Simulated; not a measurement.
# The CdS/CdSe superlattice along [001]: levels across the interface, part 2 of 4

Aim: core levels and layer-resolved states across the CdS/CdSe superlattice along [001]. Spin–orbit coupling is left out of the bands throughout.

DFT, LDA, plane-wave PAW, default files, scalar-relativistic.

So far: The starting structure; Relaxing the atoms.

## Step 3: Layer-resolved bands, DOS and potential

The main run: states along the in-plane path, weighed by the side they lie on, with the projected DOS and the planar potential.

input.yaml reads:

```yaml
crystal:
  lattice:
    - [4.2876528406, 0.0, 0.0]
    - [0.0, 4.2876528406, 0.0]
    - [0.0, 0.0, 22.3686738504]
  atoms:
    - { symbol: Cd, position: [0.0, 0.0, 0.0011515102] }
    - { symbol: S, position: [0.5, 0.0, 0.060153395] }
    - { symbol: Cd, position: [0.5, 0.5, 0.1189075391] }
    - { symbol: S, position: [0.0, 0.5, 0.1775839723] }
    - { symbol: Cd, position: [0.0, 0.0, 0.236322063] }
    - { symbol: S, position: [0.5, 0.0, 0.2950601538] }
    - { symbol: Cd, position: [0.5, 0.5, 0.353736587] }
    - { symbol: S, position: [0.0, 0.5, 0.4124907311] }
    - { symbol: Cd, position: [0.0, 0.0, 0.4714926158] }
    - { symbol: Se, position: [0.5, 0.0, 0.5376060073] }
    - { symbol: Cd, position: [0.5, 0.5, 0.6038206588] }
    - { symbol: Se, position: [0.0, 0.5, 0.6701040149] }
    - { symbol: Cd, position: [0.0, 0.0, 0.736322063] }
    - { symbol: Se, position: [0.5, 0.0, 0.8025401112] }
    - { symbol: Cd, position: [0.5, 0.5, 0.8688234673] }
    - { symbol: Se, position: [0.0, 0.5, 0.9350381187] }
kpoints:
  mp_grid: { grid: [6, 6, 2] }
scf:
  occupations: { method: fermi_dirac, width: 0.02 }
  n_extra_bands: 21
hamiltonian:
  xc: lda
  pseudopotentials: { kind: paw }
output:
  forces: true
  stress: true
  write_potential: true
  volumetric_format: []
  dos:
    projected: true
    de: 0.05
    e_range: [-30, 12]
    nscf_kmesh: { grid: [10, 10, 2] }
    method: { smearing: { sigma: 0.1, scheme: gaussian } }
  eigenstates:
    kpoints:
      - [0.5, 0.5, 0.0]
      - [0.46428571, 0.46428571, 0.0]
      - [0.42857143, 0.42857143, 0.0]
      - [0.39285714, 0.39285714, 0.0]
      - [0.35714286, 0.35714286, 0.0]
      - [0.32142857, 0.32142857, 0.0]
      # [... 26 more points ...]
      - [0.5, 0.4, 0.0]
      - [0.5, 0.45, 0.0]
    e_range: [-8.0, 6.0]
    unfold:
      supercell_matrix: [[1, 0, 0], [0, 1, 0], [0, 0, 1]]
      layers: { axis: 3, edges: [0.11724, 0.29632, 0.6104, 0.79632] }
```

Run with:

```sh
$ dft run input.yaml --threads 3 --pin off --max-ram 8192MiB --backend cpu --events-out ev --progress --plain --runs-dir out
```

Numbers of over 12 decimals in the logs are rounded to 6 here.

The program printed:

```text
[...]
Crystal: 16 atoms, lattice volume = 411.225 Å³
Basis set: ecut = 420 eV, 8003 PW (Γ)
Bands: 145, of which v1, the nominal top of the filled ones, is band 124 counted from 1 (123 counted from 0)
Symmetry: 8 space group operations
[...]
k-points: 20 of 72
[...]
SCF iter   1: F=—  HF=-89963.425164 eV  |F-HF|=—  |Δ(HF+E_count)|=         —  Δρ=7.87e-3  dr2=2.31e-1  ethr=1.77e-3  ⟨swp⟩=5.9  Hψ=9884  notcnv=0  defer=24
[...]
SCF iter   8: F=-89963.353253 eV  HF=-89963.353253 eV  |F-HF|=1.63e-8  |Δ(HF+E_count)|=   2.48e-8  Δρ=2.61e-6  dr2=3.24e-8  ethr=4.03e-11  ⟨swp⟩=12.3  Hψ=22404  notcnv=0
SCF 1 converged in 8 iterations: F = -89963.353253 eV  dr2 = 3.24e-8
[...]
NSCF: frozen V_eff on 42 k-points
[...]
SCF converged after 8 iterations
Free energy (F): -89963.353253 eV
[...]
Internal energy: -89963.353253 eV  (E = F + TS)
E sigma→0 (E₀):  -89963.353253 eV
Entropy (-TS):   -0.000000 eV (-0.000 meV/atom)
Fermi energy:    7.698474 eV
[...]
--- Forces (eV/Å), atoms counted from 1 ---
  atom   1  Cd     0.00000000     0.00000000    -0.01956691
  atom   2  S     -0.00000000     0.00000000    -0.00830217
  atom   3  Cd     0.00000000     0.00000000     0.00508721
  atom   4  S      0.00000000     0.00000000     0.00479246
  atom   5  Cd    -0.00000000     0.00000000     0.00000000
  atom   6  S      0.00000000     0.00000000    -0.00479246
  atom   7  Cd     0.00000000     0.00000000    -0.00508721
  atom   8  S      0.00000000     0.00000000     0.00830217
  atom   9  Cd    -0.00000000     0.00000000     0.01956691
  atom  10  Se    -0.00000000     0.00000000     0.00913378
  atom  11  Cd    -0.00000000     0.00000000    -0.00708034
  atom  12  Se     0.00000000     0.00000000    -0.00609160
  atom  13  Cd    -0.00000000     0.00000000     0.00000000
  atom  14  Se    -0.00000000     0.00000000     0.00609160
  atom  15  Cd    -0.00000000     0.00000000     0.00708034
  atom  16  Se     0.00000000     0.00000000    -0.00913378
  max |Σ_I F_I| component: 2.08e-17 eV/Å
--- Stress (GPa, compression-positive) ---
       -1.296876       0.000000       0.000000
        0.000000      -1.296876       0.000000
        0.000000       0.000000       0.015612
  P = ⅓ Tr σ = -0.8594 GPa (-8.594 kbar)
--- Band table (eV; the first three rows and the last of 20) ---
  k-point 0: bands = [... 120 lower, 6.9252, 7.3287, 7.3287, 7.4448, 7.9520, 9.3998, 9.4071, 10.2473, ... 17 higher]
  k-point 1: bands = [... 120 lower, 7.0462, 7.0462, 7.3057, 7.3057, 8.5144, 8.6314, 10.1620, 10.1886, ... 17 higher]
  k-point 2: bands = [... 120 lower, 7.0519, 7.1026, 7.1517, 7.2484, 9.0774, 9.5425, 9.5534, 10.5495, ... 17 higher]
  k-point 19: bands = [... 120 lower, 5.4632, 5.4667, 5.4748, 5.4809, 10.6354, 10.6354, 10.8332, 10.8332, ... 17 higher]
```

Wall time 4 min (3 threads of Intel Xeon at 2.80GHz (Skylake/Cascade Lake), shared host); peak memory 2.2 GiB; 8.8 min of CPU time.

This step gave:

```yaml
free_energy: -89963.3533 eV
fermi_energy: 7.698 eV
pressure: -0.8594 GPa
gap_on_the_k_mesh: 0.5073 eV
zero_of_energy: valence-band maximum
share_of_occupied_states_in_no_projected_shell: 0.0112 of the occupied states in the window
```

A(k,E), total over k along the path and E. Zero: valence-band maximum.

Ten even steps from '_' (0.1 eV⁻¹) to '@' (15.8 eV⁻¹), each cell a mean:
```
----::------::--==--::::::........::::------::::::::====++==--::::----
----======----====--::..__________..::::______________..::::--++++==--
========++++==--::====::::......::::..______________..::::====----====
..::::--::..::--::::--++++========--::::::::::::..::::--++--====::::..
......________..::..____::------::::::::::::::--------::________......
__________________..::..__________....::::----::....__________________
______________________................________________________________
________________________..____________________________________________
____________________________....______________________________________
____________________..::::::--::::::....______________________________
____________..--======----==--====--==++++++========::..______________
________--++++==--::::----++++++==========++++**######**++++::________
++**%%%%**==----::====++++------====--------==--::--++****++##%%%%**++
@@##++====----======++----==++==----==::::..............--++++++++##@@
__..::::::::--==--..::::..______..::..::::..__________________......__
________..::::::::::::::::......::..::::__................____________
====++**++====--::::....__________..::::==----------======++****++====
--::::....________________________________..::::::::::::::......::::--
______________________________________________________________________
______________________________________________________________________
..__________________________________________________________________..
@@@@@@@@@@%%####******++++++++++++++******##%%@@@@@@@@@@@@@@@@@@@@@@@@
```
Columns: k along the path (Å⁻¹) from 0 to 2.50; rows upwards: E (eV) from -7.45 to 5.58.

A(k,E), CdS middle over k along the path and E. Zero: valence-band maximum.

Ten even steps from '_' (0.02 eV⁻¹) to '@' (3.19 eV⁻¹), each cell a mean:
```
====::------::--==--::::..............--::::::::::::==--++==--::--====
====++++++======--....____________..::::..____________..::::--**++====
--------==++==::--==::..............::______________....::++==--------
..............::::::==**==------==--......::........::--==::::::::....
....__________..::..__..::======--::--::::::::--------..__________....
__________________......__________....::::::::......__________________
________________________..............________________________________
______________________________________________________________________
______________________________________________________________________
____________________................__________________________________
______________::--==--::--======------==----::........________________
________..==++==--::::----==++++====--====++**%%@@##++====--..________
--==**##**==----::----====::::::--------====++==::==**##====**##**==--
@@##++----::::----==++==++******====++--::....________..==++++==++%%@@
..::----------++==::::::::______::::..::::..________________..::::::..
__________::::..::::::::::::::::::::::..__..............______________
....--==++====----::..______________::--==--::----------==++++==--....
++++==::....______________________________..----------::::::::::==++++
______________________________________________________________________
______________________________________________________________________
....______________________________________________________________....
@@@@@@%%%%####********++++++++++++++++****####%%@@@@@@@@%%%%@@@@@@@@@@
```
Columns: k along the path (Å⁻¹) from 0 to 2.50; rows upwards: E (eV) from -7.45 to 5.58.

A(k,E), CdSe middle over k along the path and E. Zero: valence-band maximum.

Ten even steps from '_' (0.02 eV⁻¹) to '@' (2.81 eV⁻¹), each cell a mean:
```
::::::--------------::::::......::::::==----::......++==++==--::::::::
::::----::::::::++==::..__________::==..______________..::::::==----::
++++====++**==--..::==--::::::::--::________________....::------==++++
::::------::----....::==++======----::::::::::........--++++**++--::::
::::....________::..____..------::............::::----::________..::::
__________________..::..__________....::::::::::....__________________
______________________................________________________________
________________________..______..____________________________________
__________________________......______________________________________
____________________::----======------....____________________________
____________..--++++==----------------++++******##**::..______________
______..==**++==--::::----++++++==========++====++**%%%%**++--..______
**%%@@%%++----::::++++****++====++==--::::::::::..::::++##****@@@@%%**
%%**++==========++====::..::::::..::--::::......________..--==++++**%%
______......::--::........______......::::....________________________
______..::--::::::::................::::..::....::::::::....__________
**##****====--::::::................::::==============++++**##**####**
____________________________________________..............____________
______________________________________________________________________
______________________________________________________________________
______________________________________________________________________
@@@@@@@@@@%%##******++++++++++++++++++****####@@@@@@@@@@@@@@@@@@@@@@@@
```
Columns: k along the path (Å⁻¹) from 0 to 2.50; rows upwards: E (eV) from -7.45 to 5.58.

Peaks of A(k,E) at the labelled points: for each region the eleven nearest the zero at most, each over 6 % of that point's highest, less those above the energy where the solved bands run out; weight and spread sum the levels within three half widths or 0.3 eV, so near peaks share levels. Peaks of the spectral function, the first 40 of 94 rows:

| point | weight on | E (eV) | A (1/eV) | weight near the peak | rms spread of levels (eV) |
| --- | --- | --- | --- | --- | --- |
| M | total | -4.63 | 12.8 | 5 | 0.092 |
| M | total | -4.45 | 12.21 | 8 | 0.156 |
| M | total | -4.29 | 13.42 | 5 | 0.086 |
| M | total | -2.65 | 10.44 | 6 | 0.124 |
| M | total | -2.37 | 18.79 | 12 | 0.174 |
| M | total | -2.17 | 24.21 | 14 | 0.173 |
| M | total | -2.01 | 15.99 | 10 | 0.123 |
| M | total | 3.05 | 8.157 | 2 | 0 |
| M | total | 3.93 | 22.36 | 6 | 0.023 |
| M | total | 4.55 | 10.22 | 4 | 0.076 |
| M | total | 4.69 | 10.2 | 4 | 0.076 |
| M | CdS middle | -7.15 | 3.782 | 1.502 | 0.086 |
| M | CdS middle | -7.07 | 3.716 | 1.502 | 0.086 |
| M | CdS middle | -4.63 | 5.399 | 1.52 | 0.049 |
| M | CdS middle | -2.65 | 3.583 | 1.758 | 0.128 |
| M | CdS middle | -2.39 | 4.124 | 2.513 | 0.189 |
| M | CdS middle | -2.17 | 3.475 | 2.271 | 0.188 |
| M | CdS middle | -1.91 | 2.12 | 1.147 | 0.117 |
| M | CdS middle | 3.05 | 1.005 | 0.243 | 0 |
| M | CdS middle | 3.93 | 3.62 | 0.929 | 0.017 |
| M | CdS middle | 4.69 | 3.209 | 0.894 | 0.053 |
| M | CdS middle | 5.27 | 3.529 | 0.942 | 0.025 |
| M | CdSe middle | -7.15 | 4.919 | 1.452 | 0.058 |
| M | CdSe middle | -4.27 | 5.227 | 1.391 | 0.029 |
| M | CdSe middle | -2.19 | 5.554 | 2.767 | 0.145 |
| M | CdSe middle | -2.01 | 3.775 | 2.502 | 0.122 |
| M | CdSe middle | 3.05 | 1.963 | 0.485 | 0 |
| M | CdSe middle | 3.93 | 5.053 | 1.306 | 0.017 |
| M | CdSe middle | 4.55 | 1.259 | 0.488 | 0.076 |
| M | CdSe middle | 4.69 | 1.318 | 0.488 | 0.076 |
| M | CdSe middle | 5.27 | 2.144 | 0.573 | 0.025 |
| Γ | total | -2.51 | 16.54 | 4 | 0.005 |
| Γ | total | -2.15 | 9.759 | 4 | 0.116 |
| Γ | total | -1.91 | 9.67 | 4 | 0.116 |
| Γ | total | -1.29 | 18.78 | 6 | 0.055 |
| Γ | total | -0.65 | 10.81 | 4 | 0.069 |
| Γ | total | -0.53 | 10.84 | 4 | 0.069 |
| Γ | total | -0.11 | 9.999 | 3 | 0.055 |
| Γ | total | 0.51 | 4.404 | 1 | 0 |
| Γ | total | 1.95 | 8.154 | 2 | 0.004 |

The DOS has structure finer than the step of the table below, so its rows give means over 1 eV, whole bins alone (the curve runs from -14.5 to 5.98 eV). Peaks (eV: height): total -12.3: 40.2, -7.9: 127, -7.6: 140, -4.2: 17.7; Cd 4d -7.9: 119, -7.6: 138; S 3p -7.9: 4.22, -4.3: 5.62, -2.5: 6.90, -1.6: 7.83; Se 4p -7.9: 3.42, -4.2: 7.10, -1.0: 7.73, 3.9: 1.35; Se 4s -12.4: 20.2.

* holds the states left over by the projection beside any projected weight of its own. DOS against E, zero at the valence-band maximum; means over each step; 7 of 8 lines; values in states/eV/cell:

| E (eV) | total | Cd 4d | S 3p | Se 4p | Se 4s | S 3s | Cd 5s |
| --- | --- | --- | --- | --- | --- | --- | --- |
| -14 | 0 | 0 | 0 | 0 | 0 | 0 | 0 |
| -13 | 3.10 | 0.118 | 0.00181 | 0.00359 | 1.78 | 0.661 | 0.525 |
| -12 | 12.9 | 1.06 | 0.00761 | 0.00673 | 5.06 | 5.93 | 0.785 |
| -11 | 0 | 0 | 0 | 0 | 0 | 0 | 0 |
| -10 | 0 | 0 | 0 | 0 | 0 | 0 | 0 |
| -9 | 0 | 0 | 0 | 0 | 0 | 0 | 0 |
| -8 | 64.0 | 61.3 | 1.33 | 1.06 | 0.0445 | 0.0414 | 0.217 |
| -7 | 16.0 | 14.8 | 0.104 | 0.0878 | 0.344 | 0.432 | 0.192 |
| -6 | 0 | 0 | 0 | 0 | 0 | 0 | 0 |
| -5 | 1.83 | 0.0484 | 0.940 | 0.265 | 0.00885 | 0.0202 | 0.522 |
| -4 | 10.4 | 0.469 | 3.03 | 3.41 | 0.154 | 0.189 | 3.04 |
| -3 | 6.11 | 0.380 | 2.92 | 1.74 | 0.116 | 0.120 | 0.599 |
| -2 | 14.9 | 0.773 | 6.70 | 6.22 | 0.0667 | 0.0711 | 0.362 |
| -1 | 13.1 | 0.787 | 5.07 | 6.56 | 0.0266 | 0.0273 | 0.132 |
| 0 | 1.67 | 0.117 | 0.476 | 1.03 | 0.00172 | 0.00352 | 0.0112 |
| 1 | 0.159 | 0.00188 | 0.0183 | 0.0247 | 0.0135 | 0.0158 | 0.0824 |
| 2 | 1.30 | 0.00637 | 0.148 | 0.184 | 0.0727 | 0.0881 | 0.675 |
| 3 | 6.82 | 0.0205 | 0.720 | 0.723 | 0.170 | 0.219 | 2.83 |
| 4 | 9.22 | 0.0268 | 0.867 | 1.00 | 0.0844 | 0.104 | 3.09 |
| 5 | 9.93 | 0.0235 | 0.656 | 0.631 | 0.0133 | 0.0190 | 1.48 |

(Continued in part 3 of 4.)

[Logs are printed without paths, hosts, clocks, repeated set-up lines and the standing remarks that a program may print on its own settings, such as how far it seeks lower states.]

[Hosts, paths, dates, database ids (printed as entryN), source tags and the programs' standing remarks are cut or masked in the printed files.]

[Maps of the electrostatic potential energy from the program leave out the sawtooth potential of an applied field or a dipole correction, so their vacuum need not be flat; work functions include it.]
